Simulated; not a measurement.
**Ni_Si (−1) in a 72-atom cell of SiO2 (P3_121)**

One charge state (−1) of a substitutional impurity in SiO2 (P3_121), run in a cell of 72 host atoms with 1 Si taken out and 1 Ni put in.

Method: plane-wave PAW DFT, r2SCAN; relaxation and single points of a defect supercell at fixed charge in a uniform background.

### 1. Set-up

The cell holds 72 atoms: 23 Si, 48 O and 1 Ni. Cell: a = 9.842 Å, b = 9.842 Å, c = 10.833 Å, α = 90.0°, β = 90.0°, γ = 120.0°. It derives from SiO2 (space group P3_121). Nearest the centre at fractional (0.266, 0.266, 0.500): Ni10 at 0.00 Å, O9 at 1.61 Å, O14 at 1.61 Å, O16 at 1.62 Å, O4 at 1.62 Å, Si30 at 3.06 Å, Si38 at 3.06 Å, Si12 at 3.06 Å. The cell carries charge −1.

The host's dielectric constants go in as inputs: (2.49, 2.49, 2.52) for the electrons alone, (4.64, 4.64, 4.86) with the ions, computed on the host (DFPT, PBEsol, on the r2SCAN cell), and a cell off the functional's own equilibrium shifts the ionic part.

The cell's shortest repeat is 9.8 Å.

Spin is on, and the cell's moment is fixed at 1 μB.

### 2. Relaxation, r2SCAN

Each atom starts 0.05 Å or so off its site in a random direction: a symmetric start keeps its symmetry, and would miss off-centre moves and Jahn–Teller distortions. Forces are taken at one point at (¼, ¼, ¼). The cell holds 1 electron more than the neutral one, with a uniform background that keeps it neutral on the whole. The electron count is odd, so at least one spin is unpaired; this run locks the moment at 1 μB.

Contents of qm1_M1.relax/input.yaml:

```yaml
crystal:
  lattice:
    - [9.84220413, 0.0, 0.0]
    - [-4.92110207, 8.52359881, 0.0]
    - [0.0, 0.0, 10.83306953]
  atoms:
    - { symbol: Si, position: [0.26551436, 0.26551436, 0.0] }
    - { symbol: Si, position: [0.0, 0.23448564, 0.33333333] }
    - { symbol: Si, position: [0.23448564, 0.0, 0.16666667] }
    - { symbol: O, position: [0.13451903, 0.2066065, 0.39229212] }
    - { symbol: O, position: [0.2933935, 0.42791253, 0.05895878] }
    - { symbol: O, position: [0.07208747, 0.36548097, 0.22562545] }
    - { symbol: O, position: [0.2066065, 0.13451903, 0.10770788] }
    - { symbol: O, position: [0.36548097, 0.07208747, 0.27437455] }
    - { symbol: O, position: [0.42791253, 0.2933935, 0.44104122] }
    - { symbol: Ni, position: [0.26551436, 0.26551436, 0.5], spin: 1.0 }
    - { symbol: Si, position: [0.0, 0.23448564, 0.83333333] }
    - { symbol: Si, position: [0.23448564, 0.0, 0.66666667] }
    - { symbol: O, position: [0.13451903, 0.2066065, 0.89229212] }
    - { symbol: O, position: [0.2933935, 0.42791253, 0.55895878] }
    - { symbol: O, position: [0.07208747, 0.36548097, 0.72562545] }
    - { symbol: O, position: [0.2066065, 0.13451903, 0.60770788] }
    - { symbol: O, position: [0.36548097, 0.07208747, 0.77437455] }
    - { symbol: O, position: [0.42791253, 0.2933935, 0.94104122] }
    - { symbol: Si, position: [0.26551436, 0.76551436, 0.0] }
    - { symbol: Si, position: [0.0, 0.73448564, 0.33333333] }
    - { symbol: Si, position: [0.23448564, 0.5, 0.16666667] }
    - { symbol: O, position: [0.13451903, 0.7066065, 0.39229212] }
    - { symbol: O, position: [0.2933935, 0.92791253, 0.05895878] }
    - { symbol: O, position: [0.07208747, 0.86548097, 0.22562545] }
    - { symbol: O, position: [0.2066065, 0.63451903, 0.10770788] }
    - { symbol: O, position: [0.36548097, 0.57208747, 0.27437455] }
    - { symbol: O, position: [0.42791253, 0.7933935, 0.44104122] }
    - { symbol: Si, position: [0.26551436, 0.76551436, 0.5] }
    - { symbol: Si, position: [0.0, 0.73448564, 0.83333333] }
    - { symbol: Si, position: [0.23448564, 0.5, 0.66666667] }
    - { symbol: O, position: [0.13451903, 0.7066065, 0.89229212] }
    - { symbol: O, position: [0.2933935, 0.92791253, 0.55895878] }
    - { symbol: O, position: [0.07208747, 0.86548097, 0.72562545] }
    - { symbol: O, position: [0.2066065, 0.63451903, 0.60770788] }
    - { symbol: O, position: [0.36548097, 0.57208747, 0.77437455] }
    - { symbol: O, position: [0.42791253, 0.7933935, 0.94104122] }
    - { symbol: Si, position: [0.76551436, 0.26551436, 0.0] }
    - { symbol: Si, position: [0.5, 0.23448564, 0.33333333] }
    - { symbol: Si, position: [0.73448564, 0.0, 0.16666667] }
    - { symbol: O, position: [0.63451903, 0.2066065, 0.39229212] }
    - { symbol: O, position: [0.7933935, 0.42791253, 0.05895878] }
    - { symbol: O, position: [0.57208747, 0.36548097, 0.22562545] }
    - { symbol: O, position: [0.7066065, 0.13451903, 0.10770788] }
    - { symbol: O, position: [0.86548097, 0.07208747, 0.27437455] }
    - { symbol: O, position: [0.92791253, 0.2933935, 0.44104122] }
    - { symbol: Si, position: [0.76551436, 0.26551436, 0.5] }
    - { symbol: Si, position: [0.5, 0.23448564, 0.83333333] }
    - { symbol: Si, position: [0.73448564, 0.0, 0.66666667] }
    - { symbol: O, position: [0.63451903, 0.2066065, 0.89229212] }
    - { symbol: O, position: [0.7933935, 0.42791253, 0.55895878] }
    - { symbol: O, position: [0.57208747, 0.36548097, 0.72562545] }
    - { symbol: O, position: [0.7066065, 0.13451903, 0.60770788] }
    - { symbol: O, position: [0.86548097, 0.07208747, 0.77437455] }
    - { symbol: O, position: [0.92791253, 0.2933935, 0.94104122] }
    - { symbol: Si, position: [0.76551436, 0.76551436, 0.0] }
    - { symbol: Si, position: [0.5, 0.73448564, 0.33333333] }
    - { symbol: Si, position: [0.73448564, 0.5, 0.16666667] }
    - { symbol: O, position: [0.63451903, 0.7066065, 0.39229212] }
    - { symbol: O, position: [0.7933935, 0.92791253, 0.05895878] }
    - { symbol: O, position: [0.57208747, 0.86548097, 0.22562545] }
    - { symbol: O, position: [0.7066065, 0.63451903, 0.10770788] }
    - { symbol: O, position: [0.86548097, 0.57208747, 0.27437455] }
    - { symbol: O, position: [0.92791253, 0.7933935, 0.44104122] }
    - { symbol: Si, position: [0.76551436, 0.76551436, 0.5] }
    - { symbol: Si, position: [0.5, 0.73448564, 0.83333333] }
    - { symbol: Si, position: [0.73448564, 0.5, 0.66666667] }
    - { symbol: O, position: [0.63451903, 0.7066065, 0.89229212] }
    - { symbol: O, position: [0.7933935, 0.92791253, 0.55895878] }
    - { symbol: O, position: [0.57208747, 0.86548097, 0.72562545] }
    - { symbol: O, position: [0.7066065, 0.63451903, 0.60770788] }
    - { symbol: O, position: [0.86548097, 0.57208747, 0.77437455] }
    - { symbol: O, position: [0.92791253, 0.7933935, 0.94104122] }
  host:
    repeats: [2, 2, 2]
    atoms:
      - { symbol: Si, position: [0.53102872, 0.53102872, 0.0] }
      - { symbol: Si, position: [0.0, 0.46897128, 0.66666667] }
      # ... 7 more atoms of the perfect host
total_charge: -1
basis:
  ecutwfc: 500
  xc_grid: 2
hamiltonian:
  xc: r2scan
  pseudopotentials: { kind: paw, paw: { folder: soft_1 } }
kpoints:
  mp_grid: { grid: [1, 1, 1], shift: [0.25, 0.25, 0.25] }
magnetization:
  spin_polarized: true
  initial_magnetization: 1
  spin_locking: { lock_magnetization: hard }
scf:
  occupations: { method: fixed }
  max_iter: 80
output:
  forces: true
  charged_corrections:
    epsilon: [2.49, 2.49, 2.52]
    static_epsilon: [4.64, 4.64, 4.86]
    defect_position: [0.265514, 0.265514, 0.5]
relax:
  f_tol: 0.02
  max_steps: 80
  random_displacement: { amplitude: 0.05, seed: 3705 }
checkpoint:
  write: "../qm1_M1.relax.run"
  compress: false
  write_wavefunctions: true
  write_every: 100000
```

Launch:

```sh
$ dft run input.yaml --threads 4 --pin off --max-ram 15073MiB --backend cpu --events-out ev --progress --plain --runs-dir out
```

Numbers of over 12 decimals in the logs are rounded to 6 here.

What it wrote:

```text
[... repeated set-up lines and file paths are left out, and long positions are rounded to six places ...]
Warning: This run holds its total moment fixed (magnetization.spin_locking.lock_magnetization: hard) and mixes its density by anderson or broyden (scf.mixing.algorithm, typed or taken by auto). [...]
Engine: dft, aarch64-unknown-linux-gnu
Pseudopotentials: kind: paw
Pseudopotential: Si, paw, valence charge 4, recommended cutoff 500 eV (meta_gga), soft_1/Si.paw
Pseudopotential: O, paw, valence charge 6, recommended cutoff 500 eV (meta_gga), soft_1/O.paw
Pseudopotential: Ni, paw, valence charge 18, recommended cutoff 500 eV (meta_gga), soft_1/Ni.paw
Functional definition: r2SCAN
  parameter k0 = 0.174
  parameter k1 = 0.065
  parameter a1 = 4.9479
  exchange = r2scan_x(k0 = k0, k1 = k1, a1 = a1)
  correlation = r2scan_c
Crystal: 72 atoms, lattice volume = 908.797 Å³
Basis set: ecut = 500 eV, 23025 PW (Γ), exchange–correlation on 144×144×160 points (8 copies of the dense FFT grid, shifted against one another)
Bands: 272, of which v1, the nominal top of the filled ones, is band 200 counted from 1 (199 counted from 0)
Symmetry: 1 space group operations
k-points: 1
Non-local potential: Si, projectors of the file, l = 0: 2, l = 1: 2, l = 2: 1
Non-local potential: O, projectors of the file, l = 0: 2, l = 1: 2, l = 2: 1
Non-local potential: Ni, projectors of the file, l = 0: 3, l = 1: 2, l = 2: 3, l = 3: 1
PAW form: soft (Blöchl's): semilocal exchange-correlation on the pseudo side does not see the compensation charge
PAW frozen core: Si, regenerated for the run's functional (the file was generated under x = pbe(κ = 0.804, μ = 0.219515), c = pbe(β = 0.066725))
PAW frozen core: O, regenerated for the run's functional (the file was generated under x = pbe(κ = 0.804, μ = 0.219515), c = pbe(β = 0.066725))
PAW frozen core: Ni, regenerated for the run's functional (the file was generated under x = pbe(κ = 0.804, μ = 0.219515), c = pbe(β = 0.066725))
PAW one-centre angular grid: Si, 302 points (default); XC on 160 Gauss nodes
PAW one-centre angular grid: O, 302 points (default); XC on 160 Gauss nodes
PAW one-centre angular grid: Ni, 590 points (default); XC on 160 Gauss nodes
Initial density: superposition of atomic densities (chi_scale 0.1, normalization cell, long waves kept (reshape's long-wave potential 0.49 eV rms))
Starting moments: Σ|m| = 1 μB on 1 of 72 sites
Initial wavefunctions: pseudopotential atomic-orbital guess
Functional: x = r2scan, c = r2scan; τ floored in thin density (d = 2e-4 eV/Å³)
SCF iter   1: F=—  HF=-47953.493813 eV  |F-HF|=—  |Δ(HF+E_count)|=         —  Δρ=9.37e-2 (↑7.42e-2 ↓9.37e-2)  dr2=2.76e2  dr2_τ=3.80e0  dr2_m=2.03e0  M=1.000 μB ∫|m|=1.065 μB  β_m=1.20  ethr=3.10e-3  ⟨swp⟩=4.0  Hψ=1982  notcnv=0  defer=140
preconditioner: auto → Resta (q_TF=auto, 2.379 Å⁻¹)  ε∞=2.6  [insulator: Δε(μ)=0.035 eV  Ē_g=19.045 eV  n_scr=212 (ndim 8)  ℏωp=24.4 eV  f_vac=0.007  ε∞_Penn≈2.6]
spin=Collinear: Resta preconditioning applied to the charge; magnetization (m = ρ↑ − ρ↓) channel mixes plain (no charge-response kernel on spin).
SCF iter   2: F=—  HF=-47911.810825 eV  |F-HF|=—  |Δ(HF+E_count)|=    4.17e1  Δρ=5.35e-2 (↑3.50e-2 ↓5.35e-2)  dr2=4.74e1  dr2_τ=4.83e-1  dr2_m=2.59e0  M=1.000 μB ∫|m|=1.272 μB  β_m=1.20  ethr=3.10e-3  ⟨swp⟩=4.5  Hψ=1384  notcnv=0  defer=141  κ⁻¹=1.0e0(r=1)
SCF iter   3: F=—  HF=-47907.506879 eV  |F-HF|=—  |Δ(HF+E_count)|=    4.30e0  Δρ=2.28e-2 (↑2.20e-2 ↓2.28e-2)  dr2=1.48e1  dr2_τ=2.02e-1  dr2_m=1.46e-1  M=1.000 μB ∫|m|=1.167 μB  β_m=1.20  ethr=3.10e-3  ⟨swp⟩=5.0  Hψ=987  notcnv=0  defer=141  κ⁻¹=6.7e-2(r=2)
SCF iter   4: F=—  HF=-47908.094814 eV  |F-HF|=—  |Δ(HF+E_count)|=   5.88e-1  Δρ=1.38e-2 (↑1.38e-2 ↓1.35e-2)  dr2=3.04e0  dr2_τ=7.53e-2  dr2_m=1.20e-1  M=1.000 μB ∫|m|=1.424 μB  β_m=1.20  ethr=3.10e-3  ⟨swp⟩=3.0  Hψ=915  notcnv=0  defer=141  κ⁻¹=1.1e-2(r=3)
SCF iter   5: F=—  HF=-47908.835033 eV  |F-HF|=—  |Δ(HF+E_count)|=   7.40e-1  Δρ=1.04e-2 (↑1.04e-2 ↓9.50e-3)  dr2=1.40e0  dr2_τ=2.92e-2  dr2_m=2.91e-2  M=1.000 μB ∫|m|=1.730 μB  β_m=1.20  ethr=7.61e-4  ⟨swp⟩=2.5  Hψ=965  notcnv=0  defer=141  κ⁻¹=1.8e-3(r=4)
SCF iter   6: F=—  HF=-47909.262493 eV  |F-HF|=—  |Δ(HF+E_count)|=   4.27e-1  Δρ=5.35e-3 (↑4.58e-3 ↓5.35e-3)  dr2=3.38e-1  dr2_τ=1.21e-2  dr2_m=2.60e-2  M=1.000 μB ∫|m|=1.785 μB  β_m=1.20  ethr=3.50e-4  ⟨swp⟩=3.0  Hψ=816  notcnv=0  defer=141  κ⁻¹=9.3e-4(r=5)
SCF iter   7: F=—  HF=-47909.641793 eV  |F-HF|=—  |Δ(HF+E_count)|=   3.79e-1  Δρ=1.83e-3 (↑1.83e-3 ↓1.72e-3)  dr2=6.18e-2  dr2_τ=1.34e-3  dr2_m=1.44e-3  M=1.000 μB ∫|m|=1.754 μB  β_m=1.20  ethr=8.46e-5  ⟨swp⟩=3.0  Hψ=966  notcnv=0  defer=141  κ⁻¹=4.0e-4(r=6)
SCF iter   8: F=—  HF=-47909.682127 eV  |F-HF|=—  |Δ(HF+E_count)|=   4.03e-2  Δρ=9.49e-4 (↑8.99e-4 ↓9.49e-4)  dr2=1.84e-2  dr2_τ=2.95e-4  dr2_m=1.22e-4  M=1.000 μB ∫|m|=1.746 μB  β_m=1.20  ethr=1.55e-5  ⟨swp⟩=3.0  Hψ=816  notcnv=0  defer=141  κ⁻¹=2.1e-5(r=7)
SCF iter   9: F=—  HF=-47909.690340 eV  |F-HF|=—  |Δ(HF+E_count)|=   8.21e-3  Δρ=4.80e-4 (↑4.80e-4 ↓4.47e-4)  dr2=3.11e-3  dr2_τ=7.39e-5  dr2_m=1.76e-4  M=1.000 μB ∫|m|=1.746 μB  β_m=1.20  ethr=4.62e-6  ⟨swp⟩=3.0  Hψ=816  notcnv=0  defer=141  κ⁻¹=5.1e-6(r=8)
[...]
relax step  12: F+E_penalty+E_count = -47915.45232304 eV  Δ(F+E_penalty+E_count) = -7.639e-4 eV  max|allowed force component| = 2.163e-2 eV/Å  Δτ_max = 0.0093 Å  (15 SCF iters, accepted)
[...]
relax step  13: F+E_penalty+E_count = -47915.45236495 eV  Δ(F+E_penalty+E_count) = -4.190e-5 eV  max|allowed force component| = 1.274e-2 eV/Å  Δτ_max = 0.0019 Å  (7 SCF iters, accepted)
NSCF: frozen V_eff on 1 k-points
the band table was solved once a step of the walk had ended and its energy, with any forces and stress, was formed, with the checks that follow a solve (2951 applications of the Hamiltonian). They found nothing against the state; [...]
iter 1 solved again at ethr=8.10e-12 eV; its pass at ethr=3.10e-3 eV (dr2=3.23e-8 eV) is discarded
SCF iter   1: F=—  HF=-47915.452365 eV  |F-HF|=—  |Δ(HF+E_count)|=         —  Δρ=1.25e-6 (↑1.22e-6 ↓1.25e-6)  dr2=3.23e-8  dr2_τ=5.66e-10  dr2_m=1.27e-9  M=1.000 μB ∫|m|=1.713 μB  β_m=1.20  ethr=8.10e-12  ⟨swp⟩=2.0  Hψ=1512  notcnv=0
SCF iter   2: F=-47915.452365 eV  HF=-47915.452365 eV  |F-HF|=2.15e-8  |Δ(HF+E_count)|=   1.39e-8  Δρ=9.48e-7 (↑8.52e-7 ↓9.48e-7)  dr2=1.84e-8  dr2_τ=2.29e-10  dr2_m=2.15e-10  M=1.000 μB ∫|m|=1.713 μB  ethr=8.10e-12  ⟨swp⟩=3.0  Hψ=1349  notcnv=0
SCF 14 converged in 2 iterations: F = -47915.452365 eV  dr2 = 1.84e-8
NSCF: frozen V_eff on 1 k-points
the band table was solved once a step of the walk had ended and its energy, with any forces and stress, was formed, with the checks that follow a solve (1888 applications of the Hamiltonian). They found nothing against the state; [...]
SCF converged after 2 iterations
Stability not checked: this state was not tested for a lower state beside it, because the mixer in use, unlike msr1, does not test its closes by its own steps (another_mixer; see scf.mixing.algorithm and scf.lower_state_search)
Magnetization: 1.0000 μB (200.0000 up, 199.0000 down)
Absolute magnetization: 1.9273 μB (∫|ρ↑−ρ↓|, with the PAW one-centre terms)
Spin contamination: 0.8367 ħ² per cell (⟨S²⟩ above its minimum at these occupations)
Per-site moments (μB) at R_I (Å): [(2.4765904064283076e-6, 0.665579), (0.00264935, 0.656586), (-2.6322475350760093e-5, 0.663818), [... 69 left out ...]
Free energy (F): -47915.452365 eV
Harris-Foulkes:  -47915.452365 eV  (|F-HF|=2.15e-8)
Internal energy: -47915.452365 eV  (E = F + TS)
E sigma→0 (E₀):  -47915.452365 eV
Fermi energy:    3.646863 (↑ 3.558300, ↓ 3.646863) eV
--- Per-component energies (eV) ---
  E_band       = -2458.351087
  E_kinetic    = 9689.200761
  E_local      = -28873.820080  (includes V_loc(G=0)·N_el)
  E_nonlocal   = 2860.406560
  E_hartree    = 11342.701704
  E_xc         = -4782.870713
  E_vxc        = -6338.747443  (∫ρ·V_xc dr)
  E_paw        = -21545.703854  (= ΣΔE_a)
  E_vpaw       = -2878.344762  (= ΣTr[D̂ρ^β])
  E_aug_tail   = 0.013963  (compensation charges beyond the density's cutoff)
  E_vtau       = 397.537175  (kinetic-family band-sum trace: ∫τ·v_τ [+ j·A + Jᵃ·Aᵃ] dr)
  E_ewald      = -16601.789503
  E_core_change = -3.591203  (= ΣΔE_core)
  E_smearing   = -0.000000  (= −TS)
  E_closure    = -0.000000  (closes the sum)
  E_deformation_potential = -11.900458  (in the stress; not in F)
  Σ components = -47915.452365   (vs F -47915.452365, Δ=0.00e0)
--- Forces (eV/Å), atoms counted from 1 ---
  atom   1  Si     0.00145589     0.00301278    -0.00112369
  atom   2  Si     0.00216673    -0.00202378     0.00079178
  [... 1 atom left out ...]
  atom   4  O     -0.00033009     0.00128561    -0.00170321
  [... 4 atoms left out ...]
  atom   9  O     -0.00170915    -0.00102104    -0.00219765
  atom  10  Ni     0.00822353    -0.01274604    -0.00006141
  [... 1 atom left out ...]
  atom  12  Si    -0.00312646     0.00138847    -0.00321536
  [... 1 atom left out ...]
  atom  14  O     -0.00296258     0.00402512    -0.00011842
  [... 1 atom left out ...]
  atom  16  O      0.00339098     0.00002273    -0.00076502
  [... 13 atoms left out ...]
  atom  30  Si    -0.00248369    -0.00020235     0.00918105
  [... 1 atom left out ...]
  atom  32  O      0.00086021    -0.00410447    -0.00195688
  [... 5 atoms left out ...]
  atom  38  Si    -0.00394451    -0.00028807     0.00281548
  [... 34 atoms left out ...]
  max |Σ_I F_I| component: 1.41e-3 eV/Å
--- Charged-cell corrections in eV (Makov–Payne, q = -1.000 e, ε = [4.640, 4.640, 4.860]) ---
  F (periodic)     = -47915.452365  (uncorrected; the corrections below are reported, never added to it)
  E_corr1          = +0.447975  (monopole, q²α_M/2ε̄L, of the cell on which ε is isotropic)
  F Makov-Payne    = -47915.004390  (F + E_corr1; no measured alignment; for a localised charge, not one spread in a band: unchecked)
  no potential alignment in this run, which stands beside a crystal: run the host's input off dft write-host-input, and read the two finished runs by dft place-levels (neither reads a slab, a wire or a sheet, whose cell leaves a vacuum)
--- Band table (eV) ---
  k-point 0 ↑: bands = ["-104.4541", "-63.5061", "-63.4774", "-62.9548", [... 264 left out ...] "14.9240", "15.0239", "15.0852", "15.0970"]
  k-point 0 ↓: bands = ["-102.9035", "-62.5339", "-61.7691", "-61.1992", [... 264 left out ...] "14.9355", "15.0342", "15.0918", "15.1001"]
--- Relaxed structure (13 steps of the walk, 9 accepted, 0 SCFs on fresh bases) ---
  F+E_penalty+E_count = -47915.45236495 eV   max|allowed force component| = 1.274e-2 eV/Å
  atoms:
    - { symbol: Si, position: [0.269479, 0.269316, -0.000406] }
    - { symbol: Si, position: [0.011092, 0.231597, 0.328674] }
    [... 1 atom left out ...]
    - { symbol: O, position: [0.154410, 0.207575, 0.364957] }
    [... 4 atoms left out ...]
    - { symbol: O, position: [0.454120, 0.273772, 0.456586] }
    - { symbol: Ni, position: [0.281552, 0.284283, 0.500149] }
    [... 1 atom left out ...]
    - { symbol: Si, position: [0.231625, 0.010417, 0.669304] }
    [... 1 atom left out ...]
    - { symbol: O, position: [0.285772, 0.461595, 0.545622] }
    [... 1 atom left out ...]
    - { symbol: O, position: [0.202902, 0.150125, 0.631338] }
    [... 13 atoms left out ...]
    - { symbol: Si, position: [0.229233, 0.512502, 0.665684] }
    [... 1 atom left out ...]
    - { symbol: O, position: [0.285119, 0.940070, 0.554884] }
    [... 5 atoms left out ...]
    - { symbol: Si, position: [0.510912, 0.226906, 0.335373] }
    [... 34 atoms left out ...]
```

The job ended after 15 min (4 threads of Arm Neoverse V1, shared host; peak memory 3.7 GiB).

Step by step:

```tsv
step	energy less that of the first step (eV)	largest force component (eV/Å)
1	0.0000	6.8185
2	-3.4254	3.3490
3	-5.4517	1.1422
4	-5.7028	0.2505
5	-5.6286	0.7439
6	-5.6813	0.9996
7	-5.7437	0.0687
8	-5.7437	0.0825
9	-5.7493	0.0334
10	-5.7511	0.0528
11	-5.7384	0.4392
12	-5.7519	0.0216
13	-5.7519	0.0127
```

Relaxation steps 5, 6, 8, 11 were tried and not accepted.

The atoms that moved most (Å, from the sites as typed, ahead of the random displacement, the mean shift of all atoms taken out):

```tsv
atom	dx	dy	dz	length
O9	0.347	-0.169	0.174	0.424
O14	-0.248	0.285	-0.139	0.403
O4	0.184	0.006	-0.291	0.344
O16	-0.121	0.131	0.261	0.316
O40	0.234	-0.032	-0.165	0.288
O34	-0.146	0.182	0.157	0.281
O45	0.169	-0.076	0.038	0.189
O32	-0.149	0.101	-0.039	0.184
```

The largest force component ends at 0.0127 eV/Å, within the tolerance of 0.02 eV/Å. The energy fell by 5.75 eV, counted from the randomly displaced start.

Neighbours of Ni10 at the end:

```tsv
atom	distance (Å)
O14	1.794
O9	1.815
O4	1.826
O16	1.828
Si2	3.070
Si12	3.089
Si30	3.112
Si38	3.143
```

(Part 1 of 2 ends here.)

[Logs are printed without paths, hosts, clocks, repeated set-up lines and the standing remarks that a program may print on its own settings, such as how far it seeks lower states.]

[Hosts, paths, dates, database ids (printed as entryN), source tags and the programs' standing remarks are cut or masked in the printed files.]

[A defect's name tells the site on which it was built; relaxed atoms can leave that site.]

[For some hosts the program warned that the k-mesh of the response run may be too coarse for force constants and the static dielectric constant; such warnings are not shown here.]
